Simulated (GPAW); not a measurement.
## CuCl (R3m): changed settings of a GW run in GPAW

Aim: change inputs of a GW run on CuCl (R3m) and see what moves.

Main program and level: GPAW 26.7.0; LDA and many-body steps on it, plane waves.

## Step 1: Starting point

It takes space group R3m (No. 160, trigonal). The conventional cell has a = 3.834 Å, b = 3.834 Å, c = 9.206 Å, α = 90.00°, β = 90.00°, γ = 120.00°. Cu has 4 Cl at 2.32 to 2.38 Å nearest. Cl has 4 Cu at 2.32 to 2.38 Å nearest. Farther neighbours and most contacts between anions are not listed.

Coordinates:

```xyz
2
Lattice="1.9172 1.1069 3.0686 -1.9172 1.1069 3.0686 0.0000 -2.2137 3.0686" Properties=species:S:1:pos:R:3 pbc="T T T"
Cu    0.0000    0.0000    9.0887
Cl    0.0000    0.0000    2.2619
```

The cell and positions are those that the Materials Project relaxed with its own functionals (PBE, PBE+U or r2SCAN), kept fixed. This is not the form that CuCl usually takes at ambient conditions.

## Step 2: Base

This step: GPAW 26.7.0; G0W0 on LDA, plane waves, PAW.

Now the one-shot GW correction: screening in the RPA, then the self-energy of the levels asked for.

The input, run.py:

```python
import json
import numpy as np
from gpaw.mpi import world
from gpaw.response.g0w0 import G0W0

gw = G0W0('full.gpw',
    filename='gw',
    kpts=[0],
    bands=(7, 11),
    ecut=60,
    nbands=41,
    integrate_gamma='WS',
    ppa=True)
gw.calculate()
res = {mode: {k: v for k, v in r.items() if k != 'sigma_eskwn'}
       for mode, r in gw.all_results.items()}

if world.rank == 0:
    with open('result.json', 'w') as f:
        json.dump(res, f, default=lambda x: x.tolist())
```

Command:

```bash
> mpirun -n 4 gpaw python run.py
```

Numbers of over 12 decimals in the logs are rounded to 6 here.

Output:

```text
Using integrator: PointIntegrator
FrequencyGridDescriptor(from 0.000+0.000j to 0.000+27.211j eV, 2 points)
Nonperiodic BCs:  [False False False]
Using integrator: PointIntegrator
FrequencyGridDescriptor(from 0.000+0.000j to 0.000+27.211j eV, 2 points)
Nonperiodic BCs:  [False False False]
  ___  _ _ _
 |   || | | |
 | | || | | |
 |__ ||_____|
 |___|

BZ k-points: Symmetries present (total): 6

  [... matrices ...]
64 k-points: 4 x 4 x 4 Monkhorst-Pack grid + [1/8,1/8,1/8]
13 k-points in the irreducible part of the Brillouin zone
       k-points in crystal coordinates                weights
   0:     0.00000000    0.00000000    0.00000000          1/64
   1:     0.25000000    0.00000000   -0.25000000          6/64
   2:     0.25000000    0.00000000    0.00000000          6/64
   3:     0.25000000    0.25000000   -0.25000000          6/64
   4:     0.25000000    0.25000000    0.00000000          6/64
   5:     0.25000000    0.25000000    0.25000000          2/64
   6:     0.50000000    0.00000000    0.00000000          3/64
   7:     0.50000000    0.25000000   -0.25000000          6/64
   8:     0.50000000    0.25000000    0.00000000         12/64
   9:     0.50000000    0.25000000    0.25000000          6/64
          ...
  12:     0.50000000    0.50000000    0.50000000          1/64

Distributing spins, k-points and bands (1 x 1 x 4) over 4 processes
Number of blocks: 1

Quasi particle states:
k-points (IBZ indices): [0]
Band range: (7, 11)
  [... matrices ...]
Computational parameters:
Plane wave cut-off: 60 eV
Number of bands: 41
Coulomb cutoff: None
Broadening: 0.1 eV

fxc modes: GW
Kernel: RPA
Using Godby-Needs plasmon-pole approximation:
  Fitting energy: i*E0, E0 = 1.000 Hartree
Summing all q:

Calculating screened Coulomb potential
No Coulomb truncation
FrequencyGridDescriptor(from 0.000+0.000j to 0.000+27.211j eV, 2 points)
Removing empty qpoint cache files...

Calculating chi0 body with:
    Ground state adapter containing:
    Number of spins: 1
    Number of kpoints: 64
    Number of irreducible kpoints: 13
    Number of completely occupied states: 9
    Number of partially occupied states: 9
    Occupied states memory: 1.8984375 M / cpu

    Linear response parametrization:
    q_c: [0.0, 0.0, 0.0]
    Number of frequency points: 2
    Planewave cutoff: 60.0
    Number of bands: 41
    Number of planewaves: 51
    Broadening (eta): 1e-06
    comm.size: 4
    kncomm.size: 4
    blockcomm.size: 1

    Memory estimate of potentially large arrays:
        chi0_wGG: 0.079376 M / cpu
Integrating chi0 body.

Symmetries of q_c:
    Direct symmetries (Uq -> q): 6
    Indirect symmetries (TUq -> q): 6
In total 12 allowed symmetries.

  [... matrices ...]
13 groups of equivalent kpoints. 79.6875% reduction.

Integral kind: response function
Integrating chi0 head and wings.

Symmetries of q_c:
    Direct symmetries (Uq -> q): 6
    Indirect symmetries (TUq -> q): 6
In total 12 allowed symmetries.

  [... matrices ...]
13 groups of equivalent kpoints. 79.6875% reduction.

Integral kind: response function wings

Calculating chi0 body with:
    Ground state adapter containing:
    Number of spins: 1
    Number of kpoints: 64
    Number of irreducible kpoints: 13
    Number of completely occupied states: 9
    Number of partially occupied states: 9
    Occupied states memory: 1.8984375 M / cpu

    Linear response parametrization:
[... the further q-points ...]

Results:
f:      Occupation numbers
eps:     KS-eigenvalues [eV]
vxc:     KS vxc [eV]
exx:     Exact exchange [eV]
sigma:   Self-energies [eV]
dsigma:  Self-energy derivatives
Z:       Renormalization factors
qp:      QP-energies [eV]

k-point 0 (0): (0.000, 0.000, 0.000)                GW
band       f     eps     vxc     exx   sigma  dsigma       Z      qp
                                                                   GW
   7   1.000   4.056 -34.290 -41.705   6.414  -0.354   0.738   3.317
   8   1.000   4.056 -34.290 -41.705   6.414  -0.354   0.738   3.317
   9   0.000   4.468 -13.107  -8.430  -3.608  -0.237   0.809   5.332
  10   0.000  10.532 -12.266  -6.567  -4.158  -0.245   0.804  11.770
```

Elapsed: 12 s, on 4 MPI ranks of Arm Neoverse V2, shared host; peak memory 1 GiB.

This step gave:

```yaml
g0w0_gap_on_the_points_computed: 2.015 eV
least_direct_g0w0_gap_on_the_computed_points: 2.015 eV
z_at_the_valence_top: 0.7383
z_at_the_conduction_bottom: 0.8086
starting_gap_on_the_mesh: 0.4114 eV
k_of_the_valence_top: 0, 0, 0
k_of_the_conduction_bottom: 0, 0, 0
```

The gap on the mesh goes from 0.41 eV to 2.02 eV, a correction of +1.60 eV.

## Step 3: Fewer bands

run.py, as its differences from that of step 2:

```diff
@@ -9,4 +9,4 @@
     bands=(7, 11),
-    ecut=60,
-    nbands=41,
+    ecut=80,
+    nbands=19,
     integrate_gamma='WS',
```

Command:

```bash
> mpirun -n 4 gpaw python run.py
```

Output:

```text
Using integrator: PointIntegrator
FrequencyGridDescriptor(from 0.000+0.000j to 0.000+27.211j eV, 2 points)
Nonperiodic BCs:  [False False False]
Using integrator: PointIntegrator
FrequencyGridDescriptor(from 0.000+0.000j to 0.000+27.211j eV, 2 points)
Nonperiodic BCs:  [False False False]
  ___  _ _ _
 |   || | | |
 | | || | | |
 |__ ||_____|
 |___|

BZ k-points: Symmetries present (total): 6

  [... matrices ...]
64 k-points: 4 x 4 x 4 Monkhorst-Pack grid + [1/8,1/8,1/8]
13 k-points in the irreducible part of the Brillouin zone
       k-points in crystal coordinates                weights
   0:     0.00000000    0.00000000    0.00000000          1/64
   1:     0.25000000    0.00000000   -0.25000000          6/64
   2:     0.25000000    0.00000000    0.00000000          6/64
[...]
9:     0.50000000    0.25000000    0.25000000          6/64
          ...
  12:     0.50000000    0.50000000    0.50000000          1/64

Distributing spins, k-points and bands (1 x 1 x 4) over 4 processes
Number of blocks: 1

Quasi particle states:
k-points (IBZ indices): [0]
Band range: (7, 11)
  [... matrices ...]
Computational parameters:
Plane wave cut-off: 80 eV
Number of bands: 19
Coulomb cutoff: None
Broadening: 0.1 eV

fxc modes: GW
Kernel: RPA
Using Godby-Needs plasmon-pole approximation:
  Fitting energy: i*E0, E0 = 1.000 Hartree
Summing all q:

Calculating screened Coulomb potential
No Coulomb truncation
FrequencyGridDescriptor(from 0.000+0.000j to 0.000+27.211j eV, 2 points)
Removing empty qpoint cache files...

Calculating chi0 body with:
    Ground state adapter containing:
    Number of spins: 1
    Number of kpoints: 64
    Number of irreducible kpoints: 13
    Number of completely occupied states: 9
    Number of partially occupied states: 9
    Occupied states memory: 1.8984375 M / cpu

    Linear response parametrization:
    q_c: [0.0, 0.0, 0.0]
    Number of frequency points: 2
    Planewave cutoff: 80.0
    Number of bands: 19
    Number of planewaves: 59
    Broadening (eta): 1e-06
    comm.size: 4
    kncomm.size: 4
    blockcomm.size: 1

    Memory estimate of potentially large arrays:
        chi0_wGG: 0.106232 M / cpu
Integrating chi0 body.

Symmetries of q_c:
    Direct symmetries (Uq -> q): 6
    Indirect symmetries (TUq -> q): 6
In total 12 allowed symmetries.

  [... matrices ...]
13 groups of equivalent kpoints. 79.6875% reduction.

Integral kind: response function
Integrating chi0 head and wings.

Symmetries of q_c:
    Direct symmetries (Uq -> q): 6
    Indirect symmetries (TUq -> q): 6
In total 12 allowed symmetries.

  [... matrices ...]
13 groups of equivalent kpoints. 79.6875% reduction.

Integral kind: response function wings

Calculating chi0 body with:
    Ground state adapter containing:
    Number of spins: 1
    Number of kpoints: 64
    Number of irreducible kpoints: 13
    Number of completely occupied states: 9
    Number of partially occupied states: 9
    Occupied states memory: 1.8984375 M / cpu

    Linear response parametrization:
[... the further q-points ...]

Results:
f:      Occupation numbers
eps:     KS-eigenvalues [eV]
vxc:     KS vxc [eV]
exx:     Exact exchange [eV]
sigma:   Self-energies [eV]
dsigma:  Self-energy derivatives
Z:       Renormalization factors
qp:      QP-energies [eV]

k-point 0 (0): (0.000, 0.000, 0.000)                GW
band       f     eps     vxc     exx   sigma  dsigma       Z      qp
                                                                   GW
   7   1.000   4.056 -34.290 -41.705   6.810  -0.406   0.711   3.626
   8   1.000   4.056 -34.290 -41.705   6.810  -0.406   0.711   3.626
   9   0.000   4.468 -13.107  -8.430  -3.036  -0.237   0.809   5.794
  10   0.000  10.532 -12.266  -6.567  -3.189  -0.234   0.810  12.566
```

Elapsed: 7 s, on 4 MPI ranks; peak memory 1 GiB; 28 s of CPU time.

Numbers from this step:

- G0W0 gap on the points computed: 2.168 eV
- least direct G0W0 gap on the computed points: 2.168 eV
- Z at the valence top: 0.7112
- Z at the conduction bottom: 0.8086
- starting gap on the mesh: 0.4114 eV
- k of the valence top: 0, 0, 0
- k of the conduction bottom: 0, 0, 0

## Step 4: Bands and relbands together

run.py, as its differences from that of step 3:

```diff
@@ -10,5 +10,6 @@
     ecut=80,
-    nbands=19,
+    nbands=63,
     integrate_gamma='WS',
-    ppa=True)
+    ppa=True,
+    relbands=(-1, 1))
 gw.calculate()
```

Command:

```bash
> mpirun -n 4 gpaw python run.py
```

Output:

```text
Using integrator: PointIntegrator
FrequencyGridDescriptor(from 0.000+0.000j to 0.000+27.211j eV, 2 points)
Nonperiodic BCs:  [False False False]
Using integrator: PointIntegrator
FrequencyGridDescriptor(from 0.000+0.000j to 0.000+27.211j eV, 2 points)
Nonperiodic BCs:  [False False False]

--- the script ended with ---
ValueError: Use bands or relbands!
```

Wall time 12 s (4 MPI ranks); peak memory 0.56 GiB.

The run stopped with an error after 12 s.

The program's words: ValueError: Use bands or relbands!

The fault put into this input: bands and relbands together.

## Step 5: The runs together

Times are wall times on 4 MPI ranks of Arm Neoverse V2, shared host, good to a factor of about two.

```
        run   mesh  bands  screening cutoff (eV)  DFT gap (eV)  gap on the mesh (eV)  direct (eV)  time
       base  4×4×4     41                     60         0.411                 2.015        2.015  12 s
fewer bands  4×4×4     19                     80         0.411                 2.168        2.168   7 s
```

## Step 6: Outcome

```yaml
base: 2.015 eV
fewer_bands: 2.168 eV
known_limits: not at the basis limit; d shell near the gap, gap tends to lie low; coarse k mesh
```

Fewer bands: +0.153 eV against base (keys changed: ecut_chi and nbands; the shift is their joint effect). Bands and cutoff are finite, so the gap is not at the basis limit. The miss can reach some tenths of an eV and take either sign; the mesh is an error of its own. These stock PAW sets were not made for GW. In the G0W0 runs levels were corrected at 1 k point alone, so a gap called «on the mesh» is the least over those, and an edge elsewhere would be missed. The 4×4×4 mesh is coarse for this cell, which bears on the long-range parts of exchange and screening. A d shell, filled or nearly so, lies near the gap. One-shot GW converges very slowly in bands there, not always from below, and on a semilocal start the gap tends to come out low; starts rich in exact exchange can overshoot instead.

[Paths, hosts, dates, memory and timing lines, banners, echoed tables and standing remarks are left out of the program output.]

[Logs are printed without paths, hosts, clocks, repeated set-up lines and the standing remarks that a program may print on its own settings, such as how far it seeks lower states.]

[Runs of the session that timed out or met a known fault of the program may be left out.]

[Hosts, paths, dates, database ids (printed as entryN), source tags and the programs' standing remarks are cut or masked in the printed files.]
